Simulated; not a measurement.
## The substitutional impurity N_F in KAsF6 (R-3) at charge 0

Wanted: the geometry of N_F at charge 0 in KAsF6 (R-3), and the states that it brings. We take a cell of 64 host atoms with 1 F taken out and 1 N put in.

Method: plane-wave PAW DFT, PBEsol; relaxation and single points of a defect supercell.

## (1) The starting structure

The cell holds 64 atoms: 8 K, 8 As, 47 F and 1 N. Cell: a = 9.871 Å, b = 9.871 Å, c = 9.871 Å, α = 98.2°, β = 98.2°, γ = 98.2°. It derives from KAsF6 (space group R-3). Nearest the centre at fractional (0.388, 0.361, 0.538): N14 at 0.00 Å, As58 at 1.75 Å, F23 at 2.46 Å, F37 at 2.46 Å, F32 at 2.50 Å, F43 at 2.50 Å, K9 at 2.91 Å, F11 at 2.93 Å.

Structure file:

```xyz
64
Lattice="7.4595 4.3068 4.8216 -7.4595 4.3068 4.8216 0.0000 -8.6135 4.8216" Properties=species:S:1:pos:R:3 pbc="T T T"
K     0.0000    0.0000    3.6162
As    0.0000    0.0000    0.0000
F    -2.4125    1.6239    3.4377
F    -0.2001   -2.9012    3.4377
F    -2.6126   -1.2774    3.7947
F     0.2001    2.9012    3.7947
F     2.4125   -1.6239    3.7947
F     2.6126    1.2774    3.4377
K     0.0000   -4.3068    6.0271
As    0.0000   -4.3068    2.4108
F    -2.4125   -2.6829    5.8485
F    -0.2001   -7.2080    5.8485
F    -2.6126   -5.5841    6.2056
N     0.2001   -1.4055    6.2056
F     2.4125   -5.9306    6.2056
F     2.6126   -3.0294    5.8485
K    -3.7298    2.1534    6.0271
As   -3.7298    2.1534    2.4108
F    -6.1423    3.7773    5.8485
F    -3.9298   -0.7478    5.8485
F    -6.3423    0.8760    6.2056
F    -3.5297    5.0546    6.2056
F    -1.3173    0.5295    6.2056
F    -1.1172    3.4307    5.8485
K    -3.7298   -2.1534    8.4379
As   -3.7298   -2.1534    4.8216
F    -6.1423   -0.5295    8.2594
F    -3.9298   -5.0546    8.2594
F    -6.3423   -3.4307    8.6164
F    -3.5297    0.7478    8.6164
F    -1.3173   -3.7773    8.6164
F    -1.1172   -0.8760    8.2594
K     3.7298    2.1534    6.0271
As    3.7298    2.1534    2.4108
F     1.3173    3.7773    5.8485
F     3.5297   -0.7478    5.8485
F     1.1172    0.8760    6.2056
F     3.9298    5.0546    6.2056
F     6.1423    0.5295    6.2056
F     6.3423    3.4307    5.8485
K     3.7298   -2.1534    8.4379
As    3.7298   -2.1534    4.8216
F     1.3173   -0.5295    8.2594
F     3.5297   -5.0546    8.2594
F     1.1172   -3.4307    8.6164
F     3.9298    0.7478    8.6164
F     6.1423   -3.7773    8.6164
F     6.3423   -0.8760    8.2594
K     0.0000    4.3068    8.4379
As    0.0000    4.3068    4.8216
F    -2.4125    5.9306    8.2594
F    -0.2001    1.4055    8.2594
F    -2.6126    3.0294    8.6164
F     0.2001    7.2080    8.6164
F     2.4125    2.6829    8.6164
F     2.6126    5.5841    8.2594
K     0.0000    0.0000   10.8487
As    0.0000    0.0000    7.2325
F    -2.4125    1.6239   10.6702
F    -0.2001   -2.9012   10.6702
F    -2.6126   -1.2774   11.0272
F     0.2001    2.9012   11.0272
F     2.4125   -1.6239   11.0272
F     2.6126    1.2774   10.6702
```

Known beforehand: the electronic dielectric constant, (1.98, 1.98, 2.03), and the static one, (8.00, 8.00, 5.61), computed on the host (DFPT, PBEsol).

The cell's shortest repeat is 9.9 Å.

The total moment is held at 2 μB.

## (2) Relaxation, PBEsol

Each atom starts 0.05 Å or so off its site in a random direction. Forces are taken at one point at (¼, ¼, ¼). The moment is locked at 2 μB to get this spin state; other moments, where tried, are runs of their own.

File q0_M2.relax/input.yaml:

```yaml
crystal:
  lattice:
    - [3.72977323, 2.15338558, 2.41082324]
    - [-3.72977323, 2.15338558, 2.41082324]
    - [0.0, -4.30677116, 2.41082324]
  atoms:
    - { symbol: K, position: [0.5, 0.5, 0.5] }
    - { symbol: As, position: [0.0, 0.0, 0.0] }
    - { symbol: F, position: [0.27758829, 0.92441315, 0.22395147] }
    - { symbol: F, position: [0.22395147, 0.27758829, 0.92441315] }
    - { symbol: F, position: [0.07558685, 0.77604853, 0.72241171] }
    - { symbol: F, position: [0.77604853, 0.72241171, 0.07558685] }
    - { symbol: F, position: [0.72241171, 0.07558685, 0.77604853] }
    - { symbol: F, position: [0.92441315, 0.22395147, 0.27758829] }
  supercell: [2, 2, 2]
  defects: [{ substitution: { at: 13, symbol: "N" } }]
basis:
  ecutwfc: 420
  xc_grid: 2
hamiltonian:
  xc: pbesol
kpoints:
  mp_grid: { grid: [1, 1, 1], shift: [0.25, 0.25, 0.25] }
magnetization:
  spin_polarized: true
  initial_magnetization: 2
  spin_locking: { lock_magnetization: hard }
scf:
  occupations: { method: fixed }
  max_iter: 60
output:
  forces: true
  charged_corrections: { epsilon: [1.98, 1.98, 2.03], static_epsilon: [8.0, 8.0, 5.61] }
relax:
  f_tol: 0.02
  max_steps: 80
  random_displacement: { amplitude: 0.05, seed: 8429 }
checkpoint:
  write: "../q0_M2.relax.run"
  compress: false
  write_wavefunctions: true
  write_every: 100000
```

Launch:

```
dft run input.yaml --threads 4 --pin off --max-ram 6594MiB --backend cpu --events-out ev --progress --plain --runs-dir out
```

Numbers of over 12 decimals in the logs are rounded to 6 here.

What it wrote:

```text
[... repeated set-up lines and file paths are left out, and long positions are rounded to six places ...]
Engine: dft, aarch64-unknown-linux-gnu
Pseudopotentials: kind: paw
Pseudopotential: K, paw, valence charge 9, recommended cutoff 420 eV (normal), K.paw
Pseudopotential: As, paw, valence charge 15, recommended cutoff 420 eV (normal), As.paw
Pseudopotential: F, paw, valence charge 7, recommended cutoff 420 eV (normal), F.paw
Pseudopotential: N, paw, valence charge 5, recommended cutoff 420 eV (normal), N.paw
Functional definition: PBEsol
  exchange = pbesol_x
  correlation = pbesol_c
Crystal: 64 atoms, lattice volume = 929.417 Å³
Basis set: ecut = 420 eV, 18215 PW (Γ), exchange–correlation on 144×144×144 points (8 copies of the dense FFT grid, shifted against one another)
Bands: 328, of which v1, the nominal top of the filled ones, is band 263 counted from 1 (262 counted from 0)
Symmetry: 1 space group operations
k-points: 1
Non-local potential: K, projectors of the file, l = 0: 3, l = 1: 2, l = 2: 2
Non-local potential: As, projectors of the file, l = 0: 2, l = 1: 2, l = 2: 3, l = 3: 1
Non-local potential: F, projectors of the file, l = 0: 2, l = 1: 2, l = 2: 1
Non-local potential: N, projectors of the file, l = 0: 2, l = 1: 2, l = 2: 1
PAW form: soft (Blöchl's): semilocal exchange-correlation on the pseudo side does not see the compensation charge
PAW frozen core: K, regenerated for the run's functional, and the local potential with it (the file was generated under x = pbe(κ = 0.804, μ = 0.219515), c = pbe(β = 0.066725))
PAW frozen core: As, regenerated for the run's functional, and the local potential with it (the file was generated under x = pbe(κ = 0.804, μ = 0.219515), c = pbe(β = 0.066725))
PAW frozen core: F, regenerated for the run's functional, and the local potential with it (the file was generated under x = pbe(κ = 0.804, μ = 0.219515), c = pbe(β = 0.066725))
PAW frozen core: N, regenerated for the run's functional, and the local potential with it (the file was generated under x = pbe(κ = 0.804, μ = 0.219515), c = pbe(β = 0.066725))
PAW one-centre angular grid: K, 110 points (default); XC on 64 Gauss nodes
PAW one-centre angular grid: As, 590 points (default); XC on 64 Gauss nodes
PAW one-centre angular grid: F, 110 points (default); XC on 64 Gauss nodes
PAW one-centre angular grid: N, 110 points (default); XC on 64 Gauss nodes
Initial density: superposition of atomic densities (chi_scale 0.1, normalization cell, long waves kept (reshape's long-wave potential 0.20 eV rms))
Starting moments: Σ|m| = 2 μB on 64 of 64 sites
Initial wavefunctions: pseudopotential atomic-orbital guess
Functional: x = pbesol(κ = 0.804, μ = 0.123457), c = pbesol(β = 0.046)
SCF iter   1: F=—  HF=-88682.042597 eV  |F-HF|=—  |Δ(HF+E_count)|=         —  Δρ=5.60e-2 (↑5.13e-2 ↓5.60e-2)  dr2=1.14e2  dr2_m=6.98e-1  M=2.000 μB ∫|m|=2.121 μB  β_m=0.30  ethr=3.10e-3  ⟨swp⟩=4.0  Hψ=2376  notcnv=0  defer=118
preconditioner: auto → Resta (q_TF=auto, 2.481 Å⁻¹)  ε∞=3.4  [insulator: Δε(μ)=0.093 eV  Ē_g=16.147 eV  n_scr=230 (ndim 8)  ℏωp=25.3 eV  f_vac=0.113  ε∞_Penn≈3.4]
spin=Collinear: Resta preconditioning applied to the charge; magnetization (m = ρ↑ − ρ↓) channel mixes plain (no charge-response kernel on spin).
SCF iter   2: F=—  HF=-88662.147139 eV  |F-HF|=—  |Δ(HF+E_count)|=    1.99e1  Δρ=3.61e-2 (↑2.87e-2 ↓3.61e-2)  dr2=2.77e1  dr2_m=1.72e0  M=2.000 μB ∫|m|=2.212 μB  β_m=0.36  ethr=3.10e-3  ⟨swp⟩=3.0  Hψ=1174  notcnv=0  defer=125
SCF iter   3: F=—  HF=-88655.179836 eV  |F-HF|=—  |Δ(HF+E_count)|=    6.97e0  Δρ=2.30e-2 (↑1.92e-2 ↓2.30e-2)  dr2=1.23e1  dr2_m=9.56e-1  M=2.000 μB ∫|m|=2.168 μB  β_m=0.67  ethr=3.10e-3  ⟨swp⟩=2.0  Hψ=1048  notcnv=0  defer=122
SCF iter   4: F=—  HF=-88649.754762 eV  |F-HF|=—  |Δ(HF+E_count)|=    5.43e0  Δρ=5.92e-3 (↑5.92e-3 ↓5.88e-3)  dr2=1.26e0  dr2_m=8.03e-3  M=2.000 μB ∫|m|=2.079 μB  β_m=0.66  ethr=2.33e-3  ⟨swp⟩=2.5  Hψ=1077  notcnv=0  defer=124
SCF iter   5: F=—  HF=-88649.368737 eV  |F-HF|=—  |Δ(HF+E_count)|=   3.86e-1  Δρ=2.58e-3 (↑2.37e-3 ↓2.58e-3)  dr2=2.31e-1  dr2_m=3.03e-3  M=2.000 μB ∫|m|=2.073 μB  β_m=0.76  ethr=2.39e-4  ⟨swp⟩=2.5  Hψ=1168  notcnv=0  defer=125
SCF iter   6: F=—  HF=-88649.344482 eV  |F-HF|=—  |Δ(HF+E_count)|=   2.43e-2  Δρ=1.27e-3 (↑1.22e-3 ↓1.27e-3)  dr2=4.74e-2  dr2_m=2.91e-4  M=2.000 μB ∫|m|=2.067 μB  β_m=0.74  ethr=4.40e-5  ⟨swp⟩=2.5  Hψ=961  notcnv=0  defer=126
SCF iter   7: F=—  HF=-88649.341142 eV  |F-HF|=—  |Δ(HF+E_count)|=   3.34e-3  Δρ=5.83e-4 (↑5.40e-4 ↓5.83e-4)  dr2=8.21e-3  dr2_m=1.77e-4  M=2.000 μB ∫|m|=2.065 μB  β_m=0.71  ethr=9.02e-6  ⟨swp⟩=2.5  Hψ=979  notcnv=0  defer=126
SCF iter   8: F=—  HF=-88649.342316 eV  |F-HF|=—  |Δ(HF+E_count)|=   1.17e-3  Δρ=1.76e-4 (↑1.27e-4 ↓1.76e-4)  dr2=8.02e-4  dr2_m=4.50e-5  M=2.000 μB ∫|m|=2.064 μB  β_m=0.73  ethr=1.56e-6  ⟨swp⟩=2.0  Hψ=1164  notcnv=0  defer=126
SCF iter   9: F=—  HF=-88649.342660 eV  |F-HF|=—  |Δ(HF+E_count)|=   3.44e-4  Δρ=8.34e-5 (↑5.39e-5 ↓8.34e-5)  dr2=2.27e-4  dr2_m=9.21e-6  M=2.000 μB ∫|m|=2.064 μB  β_m=0.72  ethr=1.53e-7  ⟨swp⟩=2.0  Hψ=1067  notcnv=0  defer=126
SCF iter  10: F=—  HF=-88649.342682 eV  |F-HF|=—  |Δ(HF+E_count)|=   2.18e-5  Δρ=2.93e-5 (↑2.63e-5 ↓2.93e-5)  dr2=3.58e-5  dr2_m=1.12e-6  M=2.000 μB ∫|m|=2.064 μB  β_m=0.82  ethr=4.31e-8  ⟨swp⟩=2.5  Hψ=980  notcnv=0  defer=126
SCF iter  11: F=-88649.342669 eV  HF=-88649.342676 eV  |F-HF|=7.88e-6  |Δ(HF+E_count)|=   5.43e-6  Δρ=1.51e-5 (↑1.47e-5 ↓1.51e-5)  dr2=9.15e-6  dr2_m=2.72e-8  M=2.000 μB ∫|m|=2.063 μB  ethr=1.90e-9  ⟨swp⟩=4.0  Hψ=1720  notcnv=0
SCF 1 converged in 11 iterations: F = -88649.342669 eV  dr2 = 9.15e-6
  greatest PAW one-centre occupation: 1.000 electrons in one spin orbital (limit 2), on the As atom at site 25 (counted from 0), in its partial waves of l = 2
relax step   1: F+E_penalty+E_count = -88649.34266856 eV  Δ(F+E_penalty+E_count) = +0.000e0 eV  max|allowed force component| = 4.164e0 eV/Å  Δτ_max = 0.0000 Å  (11 SCF iters, dr2 threshold 1.00e-5 eV, accepted)
[... the SCF cycles and remarks between the steps are left out from here to the last step ...]
relax step   2: F+E_penalty+E_count = -88650.22647510 eV  Δ(F+E_penalty+E_count) = -8.838e-1 eV  max|allowed force component| = 2.237e0 eV/Å  Δτ_max = 0.1460 Å  (7 SCF iters, dr2 threshold 1.00e-4 eV, accepted)
relax step   3: F+E_penalty+E_count = -88650.57257931 eV  Δ(F+E_penalty+E_count) = -3.461e-1 eV  max|allowed force component| = 5.353e-1 eV/Å  Δτ_max = 0.1155 Å  (6 SCF iters, dr2 threshold 1.00e-4 eV, accepted)
relax step   4: F+E_penalty+E_count = -88650.61477035 eV  Δ(F+E_penalty+E_count) = -4.219e-2 eV  max|allowed force component| = 6.910e-2 eV/Å  Δτ_max = 0.1507 Å  (7 SCF iters, dr2 threshold 1.79e-5 eV, accepted)
relax step   5: F+E_penalty+E_count = -88650.62124191 eV  Δ(F+E_penalty+E_count) = -6.472e-3 eV  max|allowed force component| = 2.359e-2 eV/Å  Δτ_max = 0.0543 Å  (8 SCF iters, accepted)
SCF iter   1: F=—  HF=-88650.623717 eV  |F-HF|=—  |Δ(HF+E_count)|=         —  Δρ=8.86e-4 (↑8.86e-4 ↓8.78e-4)  dr2=9.80e-3  dr2_m=1.79e-4  M=2.000 μB ∫|m|=2.076 μB  β_m=0.30  ethr=1.91e-5  ⟨swp⟩=5.0  Hψ=1305  notcnv=0  defer=124
SCF iter   2: F=—  HF=-88650.622118 eV  |F-HF|=—  |Δ(HF+E_count)|=   1.60e-3  Δρ=5.96e-4 (↑5.96e-4 ↓5.91e-4)  dr2=4.06e-3  dr2_m=9.56e-5  M=2.000 μB ∫|m|=2.076 μB  β_m=0.56  ethr=1.86e-6  ⟨swp⟩=2.0  Hψ=882  notcnv=0  defer=124
SCF iter   3: F=—  HF=-88650.621264 eV  |F-HF|=—  |Δ(HF+E_count)|=   8.54e-4  Δρ=9.53e-5 (↑9.08e-5 ↓9.53e-5)  dr2=1.26e-4  dr2_m=6.01e-6  M=2.000 μB ∫|m|=2.076 μB  β_m=0.60  ethr=7.73e-7  ⟨swp⟩=2.0  Hψ=1066  notcnv=0  defer=113
SCF iter   4: F=—  HF=-88650.621273 eV  |F-HF|=—  |Δ(HF+E_count)|=   9.87e-6  Δρ=3.64e-5 (↑3.16e-5 ↓3.64e-5)  dr2=2.40e-5  dr2_m=1.29e-6  M=2.000 μB ∫|m|=2.076 μB  β_m=0.66  ethr=2.40e-8  ⟨swp⟩=2.0  Hψ=1065  notcnv=0  defer=113
SCF iter   5: F=—  HF=-88650.621970 eV  |F-HF|=—  |Δ(HF+E_count)|=   6.97e-4  Δρ=1.04e-5 (↑9.38e-6 ↓1.04e-5)  dr2=2.23e-6  dr2_m=1.13e-7  M=2.000 μB ∫|m|=2.076 μB  β_m=0.76  ethr=4.56e-9  ⟨swp⟩=2.0  Hψ=989  notcnv=0  defer=113
SCF iter   6: F=—  HF=-88650.621971 eV  |F-HF|=—  |Δ(HF+E_count)|=   8.83e-7  Δρ=5.59e-6 (↑5.56e-6 ↓5.59e-6)  dr2=7.10e-7  dr2_m=7.49e-9  M=2.000 μB ∫|m|=2.076 μB  β_m=0.67  ethr=4.23e-10  ⟨swp⟩=2.0  Hψ=1065  notcnv=0  defer=113
SCF iter   7: F=-88650.621971 eV  HF=-88650.621971 eV  |F-HF|=3.75e-8  |Δ(HF+E_count)|=   1.17e-8  Δρ=1.47e-6 (↑1.43e-6 ↓1.47e-6)  dr2=5.39e-8  dr2_m=1.07e-9  M=2.000 μB ∫|m|=2.076 μB  ethr=1.90e-11  ⟨swp⟩=2.0  Hψ=2122  notcnv=0
SCF 6 converged in 7 iterations: F = -88650.621971 eV  dr2 = 5.39e-8
relax step   6: F+E_penalty+E_count = -88650.62197084 eV  Δ(F+E_penalty+E_count) = -7.289e-4 eV  max|allowed force component| = 7.276e-3 eV/Å  Δτ_max = 0.0180 Å  (7 SCF iters, accepted)
NSCF: frozen V_eff on 1 k-points
the band table was solved once a step of the walk had ended and its energy, with any forces and stress, was formed, with the checks that follow a solve (2729 applications of the Hamiltonian). They found nothing against the state; [...]
SCF converged after 7 iterations
Stability checked in part: among states of this total moment the steps that led to this state did not find it unstable. No probe was made; neither looks for a lower state of another moment (fixed_total_moment; see scf.lower_state_search)
Magnetization: 2.0000 μB (264.0000 up, 262.0000 down)
Absolute magnetization: 2.0759 μB (∫|ρ↑−ρ↓|, with the PAW one-centre terms)
Spin contamination: 0.0091 ħ² per cell (⟨S²⟩ above its minimum at these occupations)
Per-site moments (μB) at R_I (Å): [(0.00162329, 1.173357), (-8.124613859398983e-7, 0.721955), (-1.9135572413593025e-6, 0.723087), [... 61 left out ...]
Free energy (F): -88650.621971 eV
Harris-Foulkes:  -88650.621971 eV  (|F-HF|=3.75e-8)
Internal energy: -88650.621971 eV  (E = F + TS)
E sigma→0 (E₀):  -88650.621971 eV
Fermi energy:    1.527290 (↑ 1.413278, ↓ 1.527290) eV
--- Per-component energies (eV) ---
  E_band       = -5943.845293
  E_kinetic    = 12662.931636
  E_local      = -58640.910028  (includes V_loc(G=0)·N_el)
  E_nonlocal   = -1655.433523
  E_hartree    = 25030.064880
  E_xc         = -5420.821237
  E_vxc        = -6747.457867  (∫ρ·V_xc dr)
  E_paw        = -29738.200102  (= ΣΔE_a)
  E_vpaw       = -1623.201427  (= ΣTr[D̂ρ^β])
  E_aug_tail   = 0.095642  (compensation charges beyond the density's cutoff)
  E_ewald      = -30898.966653
  E_core_change = 10.617413  (= ΣΔE_core)
  E_smearing   = -0.000000  (= −TS)
  E_closure    = 0.000000  (closes the sum)
  Σ components = -88650.621971   (vs F -88650.621971, Δ=0.00e0)
--- Forces (eV/Å), atoms counted from 1 ---
  atom   1  K     -0.00083285    -0.00435663     0.00300089
  atom   2  As    -0.00024974     0.00050165     0.00024973
  [... 6 atoms left out ...]
  atom   9  K     -0.00017249     0.00292056     0.00157867
  [... 1 atom left out ...]
  atom  11  F     -0.00153766     0.00065919    -0.00186751
  [... 2 atoms left out ...]
  atom  14  N     -0.00006932     0.00263347     0.00490876
  [... 1 atom left out ...]
  atom  16  F     -0.00059428     0.00133928    -0.00009073
  [... 6 atoms left out ...]
  atom  23  F     -0.00104420     0.00085557     0.00021652
  [... 8 atoms left out ...]
  atom  32  F      0.00108489    -0.00089494    -0.00186431
  [... 4 atoms left out ...]
  atom  37  F      0.00054760     0.00171996    -0.00017993
  [... 5 atoms left out ...]
  atom  43  F     -0.00054436    -0.00023898    -0.00020202
  [... 14 atoms left out ...]
  atom  58  As     0.00218581    -0.00711463    -0.00727668
  [... 6 atoms left out ...]
  max |Σ_I F_I| component: 5.15e-5 eV/Å
--- Band table (eV) ---
  k-point 0 ↑: bands = ["-34.5778", "-34.5743", "-34.5561", "-34.5544", [... 320 left out ...] "13.4078", "13.4210", "13.4559", "13.4754"]
  k-point 0 ↓: bands = ["-34.5778", "-34.5743", "-34.5561", "-34.5544", [... 320 left out ...] "13.4218", "13.4304", "13.4669", "13.4867"]
--- Relaxed structure (6 steps of the walk, 6 accepted, 0 SCFs on fresh bases) ---
  F+E_penalty+E_count = -88650.62197084 eV   max|allowed force component| = 7.276e-3 eV/Å
  atoms:
    - { symbol: K, position: [0.248779, 0.251690, 0.240876] }
    - { symbol: As, position: [-0.002531, -0.001143, 0.001596] }
    [... 6 atoms left out ...]
    - { symbol: K, position: [0.238365, 0.239389, 0.758326] }
    [... 1 atom left out ...]
    - { symbol: F, position: [0.142538, 0.463503, 0.611293] }
    [... 2 atoms left out ...]
    - { symbol: N, position: [0.388671, 0.365987, 0.564796] }
    [... 1 atom left out ...]
    - { symbol: F, position: [0.465184, 0.112396, 0.643157] }
    [... 6 atoms left out ...]
    - { symbol: F, position: [0.356177, 0.535172, 0.389261] }
    [... 8 atoms left out ...]
    - { symbol: F, position: [0.475301, 0.631733, 0.637063] }
    [... 4 atoms left out ...]
    - { symbol: F, position: [0.531456, 0.379645, 0.363567] }
    [... 5 atoms left out ...]
    - { symbol: F, position: [0.651583, 0.475332, 0.610720] }
    [... 14 atoms left out ...]
    - { symbol: As, position: [0.502608, 0.504252, 0.501098] }
    [... 6 atoms left out ...]
```

Wall time 3 min (4 threads of Arm Neoverse V2, shared host); peak memory 3.4 GiB.

Relaxation path:

| step | energy less that of the first step (eV) | largest force component (eV/Å) |
| --- | --- | --- |
| 1 | 0.0000 | 4.1637 |
| 2 | -0.8838 | 2.2374 |
| 3 | -1.2299 | 0.5353 |
| 4 | -1.2721 | 0.0691 |
| 5 | -1.2786 | 0.0236 |
| 6 | -1.2793 | 0.0073 |

The atoms that moved most (Å, from the sites as typed, ahead of the random displacement, the mean shift of all atoms taken out):

| atom | dx | dy | dz | length |
| --- | --- | --- | --- | --- |
| N14 | -0.023 | -0.206 | 0.160 | 0.262 |
| F32 | -0.042 | 0.160 | 0.154 | 0.226 |
| F43 | 0.005 | 0.126 | 0.123 | 0.176 |
| K9 | 0.000 | -0.164 | -0.063 | 0.176 |
| F52 | 0.012 | 0.122 | -0.117 | 0.169 |
| F7 | -0.063 | 0.027 | 0.087 | 0.110 |
| F37 | 0.023 | -0.080 | -0.056 | 0.100 |
| K1 | -0.014 | 0.084 | -0.038 | 0.093 |

The largest force component ends at 0.0073 eV/Å, within the tolerance of 0.02 eV/Å. The energy fell by 1.28 eV, counted from the randomly displaced start.

Neighbours of N14 at the end:

| atom | distance (Å) |
| --- | --- |
| As58 | 1.879 |
| F23 | 2.591 |
| F37 | 2.602 |
| F32 | 2.604 |
| F43 | 2.615 |
| F11 | 2.810 |
| F16 | 2.891 |
| K9 | 2.893 |

[end of part 1 of 2]

[Logs are printed without paths, hosts, clocks, repeated set-up lines and the standing remarks that a program may print on its own settings, such as how far it seeks lower states.]

[Hosts, paths, dates, database ids (printed as entryN), source tags and the programs' standing remarks are cut or masked in the printed files.]

[A defect's name tells the site on which it was built; relaxed atoms can leave that site.]

[For some hosts the program warned that the k-mesh of the response run may be too coarse for force constants and the static dielectric constant; such warnings are not shown here.]
